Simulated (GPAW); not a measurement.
**AgI (Iodargyrite): plasmons and their dispersion**

Aim: the loss function of AgI (Iodargyrite) against energy and momentum transfer, as electron energy-loss or inelastic X-ray scattering sees it. The cell comes from an older database entry, whose edges can differ from later determinations, mostly by under a per cent.

Calculated with GPAW 26.7.0; DFT, PBE, plane-wave PAW (GPAW data sets), scalar-relativistic, RPA, finite momentum transfer.

Most raw output is cut from this account.

The database entry behind the starting cell is an old determination (1935), so it need not match the best structure at ambient conditions.

## 1. The starting structure

Symmetry: P6_3mc, No. 186, hexagonal system. The conventional cell has a = 4.590 Å, b = 4.590 Å, c = 7.520 Å, α = 90.00°, β = 90.00°, γ = 120.00°. Nearest to I lie 4 Ag at 2.78 to 2.82 Å. Nearest to Ag lie 4 I at 2.78 to 2.82 Å. Farther neighbours and most contacts between anions are not listed.

## 2. Ground state

First the ground state: is it a metal or has it a gap?

This step: DFT, PBE, plane-wave PAW (GPAW data sets), scalar-relativistic, ground state (GPAW 26.7.0).

gs.py reads:

```python
from ase import Atoms
from ase.dft.bandgap import bandgap
from gpaw import GPAW, PW, FermiDirac

atoms = Atoms(['I', 'I', 'Ag', 'Ag'],
              cell=[[4.590000000000, 0.000000000000, 0.000000000000],
                    [-2.295000000000, 3.975056603400, 0.000000000000],
                    [0.000000000000, 0.000000000000, 7.520000000000]],
              scaled_positions=[[0.333333333300, 0.666666666700, 0.500000000000],
                                [0.666666666700, 0.333333333300, 0.000000000000],
                                [0.333333333300, 0.666666666700, 0.130000000000],
                                [0.666666666700, 0.333333333300, 0.630000000000]],
              pbc=[True, True, True])
atoms.calc = GPAW(mode=PW(500), xc='PBE', kpts={'size': (6, 6, 3), 'gamma': True},
                  occupations=FermiDirac(0.05), maxiter=150, txt='gs.txt')
print('energy (eV)', atoms.get_potential_energy())
print('Fermi level (eV)', atoms.calc.get_fermi_level())
print('valence electrons', atoms.calc.get_number_of_electrons())
print('gap (eV)', bandgap(atoms.calc, output=None)[0])
print('direct gap (eV)', bandgap(atoms.calc, direct=True, output=None)[0])
atoms.calc.write('gs.gpw')
```

Started as:

```bash
> OMP_NUM_THREADS=1 python gs.py
```

It took 30 s on 1 thread of Arm Neoverse V1, shared host; peak memory 0.2 GiB.

Numbers from this step:

* energy: -9.712 eV
* Fermi energy: 3.729 eV
* gap on the k-mesh: 1.374 eV
* direct gap on the mesh: 1.374 eV
* electrons: 48

There is a gap, 1.37 eV on this mesh (points off the mesh can give less).

## 3. Bands for the response

The response needs many more empty bands than the density does.

This step: DFT, PBE, plane-wave PAW (GPAW data sets), scalar-relativistic, bands at fixed density (GPAW 26.7.0).

nscf.py reads:

```python
from ase.dft.bandgap import bandgap
from gpaw import GPAW, FermiDirac

calc = GPAW('gs.gpw').fixed_density(kpts={'size': (9, 9, 4), 'gamma': True}, nbands=126, convergence={'bands': 120},
                                    occupations=FermiDirac(0.001), txt='nscf.txt')
print('gap (eV)', bandgap(calc, output=None)[0])
print('direct gap (eV)', bandgap(calc, direct=True, output=None)[0])
print('top band over the Fermi level (eV)', min(calc.get_eigenvalues(kpt=k)[119] for k in range(len(calc.get_ibz_k_points()))) - calc.get_fermi_level())
calc.write('full.gpw', mode='all')
```

Started as:

```bash
> OMP_NUM_THREADS=1 python nscf.py
```

Run time: 13 min. Hardware: 1 thread; peak memory 0.52 GiB.

## 4. Loss at finite momentum

At finite momentum transfer the loss function −Im 1/ε shows plasmons and single-particle transitions.

This step: DFT, PBE, plane-wave PAW (GPAW data sets), scalar-relativistic, RPA, finite momentum transfer (GPAW 26.7.0).

eels.py reads:

```python
import numpy as np
from gpaw.response.df import DielectricFunction

df = DielectricFunction('full.gpw', frequencies={'type': 'nonlinear', 'domega0': 0.03, 'omega2': 8},
                        ecut=50,
                        eta=0.15,
                        nbands=120,
                        txt='df.txt')
for i, q_c in enumerate([[0.1111111111, 0.0000000000, 0.0000000000], [0.2222222222, 0.0000000000, 0.0000000000], [0.3333333333, 0.0000000000, 0.0000000000], [0.4444444444, 0.0000000000, 0.0000000000]]):
    df.get_eels_spectrum(xc='RPA', q_c=np.array(q_c), filename=f'eels_{i}.csv')
```

Started as:

```bash
> OMP_NUM_THREADS=1 python eels.py
```

Wall time 13 min (1 thread); peak memory 0.55 GiB.

Read-outs, printed or worked out from the files:

```
centre of weight of the strongest loss peak in the window : 16.93 eV
```

The loss function −Im 1/ε(q,E) has structure finer than the step of the table below, so its rows give means over 2 eV, whole bins alone (the curve runs from 0 to 36 eV). Peaks (eV: height): q = 0.18 Å⁻¹ 13.6: 1.04, 17.6: 1.11; q = 0.35 Å⁻¹ 13.7: 0.946, 17.6: 1.09; q = 0.53 Å⁻¹ 17.5: 1.03; q = 0.70 Å⁻¹ 17.8: 0.942.

The momentum lies along (0.87, 0.50, 0.00). Table of loss function −Im 1/ε(q,E) by energy loss; means over each step:

| energy loss (eV) | q = 0.18 Å⁻¹ | q = 0.35 Å⁻¹ | q = 0.53 Å⁻¹ | q = 0.70 Å⁻¹ |
| --- | --- | --- | --- | --- |
| 2 | 0.0253 | 0.0151 | 0.00629 | 0.00380 |
| 4 | 0.0866 | 0.0736 | 0.0576 | 0.0436 |
| 6 | 0.152 | 0.144 | 0.136 | 0.124 |
| 8 | 0.272 | 0.263 | 0.243 | 0.222 |
| 10 | 0.518 | 0.501 | 0.468 | 0.418 |
| 12 | 0.880 | 0.798 | 0.692 | 0.572 |
| 14 | 0.947 | 0.894 | 0.801 | 0.694 |
| 16 | 0.904 | 0.888 | 0.853 | 0.776 |
| 18 | 0.993 | 0.978 | 0.952 | 0.897 |
| 20 | 0.840 | 0.869 | 0.881 | 0.871 |
| 22 | 0.783 | 0.776 | 0.770 | 0.767 |
| 24 | 0.666 | 0.650 | 0.638 | 0.634 |
| 26 | 0.530 | 0.522 | 0.523 | 0.536 |
| 28 | 0.486 | 0.470 | 0.457 | 0.455 |
| 30 | 0.426 | 0.423 | 0.415 | 0.411 |
| 32 | 0.341 | 0.360 | 0.373 | 0.377 |
| 34 | 0.267 | 0.283 | 0.305 | 0.319 |

## 5. Summary of results

| Item | Value |
| --- | --- |
| centre of weight of the strongest loss peak in the window (loss at finite momentum, q = 0.18 per Å) | 16.9 eV |

At q = 0.18 Å⁻¹ the loss function has distinct maxima near 13.6 eV, 15.5 eV, 17.6 eV and 21.6 eV. Loss at finite momentum: the centre of weight of the main loss peak, taken over the points above half height, moves from 16.9 eV at q = 0.18 Å⁻¹ to 18.7 eV at 0.70 Å⁻¹. Heights and fine structure depend on the k-mesh and the broadening typed. Spin-orbit coupling is left out although heavy atoms are present. The window ends at 36 eV, and stronger loss can lie above it. Excitons are missing, and the PBE gap sets the onset of loss too low as a rule.

[Machine, clock and banner lines and Python warnings are left out of the logs.]

[Logs are printed without paths, hosts, clocks, repeated set-up lines and the standing remarks that a program may print on its own settings, such as how far it seeks lower states.]

[Hosts, paths, dates, database ids (printed as entryN), source tags and the programs' standing remarks are cut or masked in the printed files.]
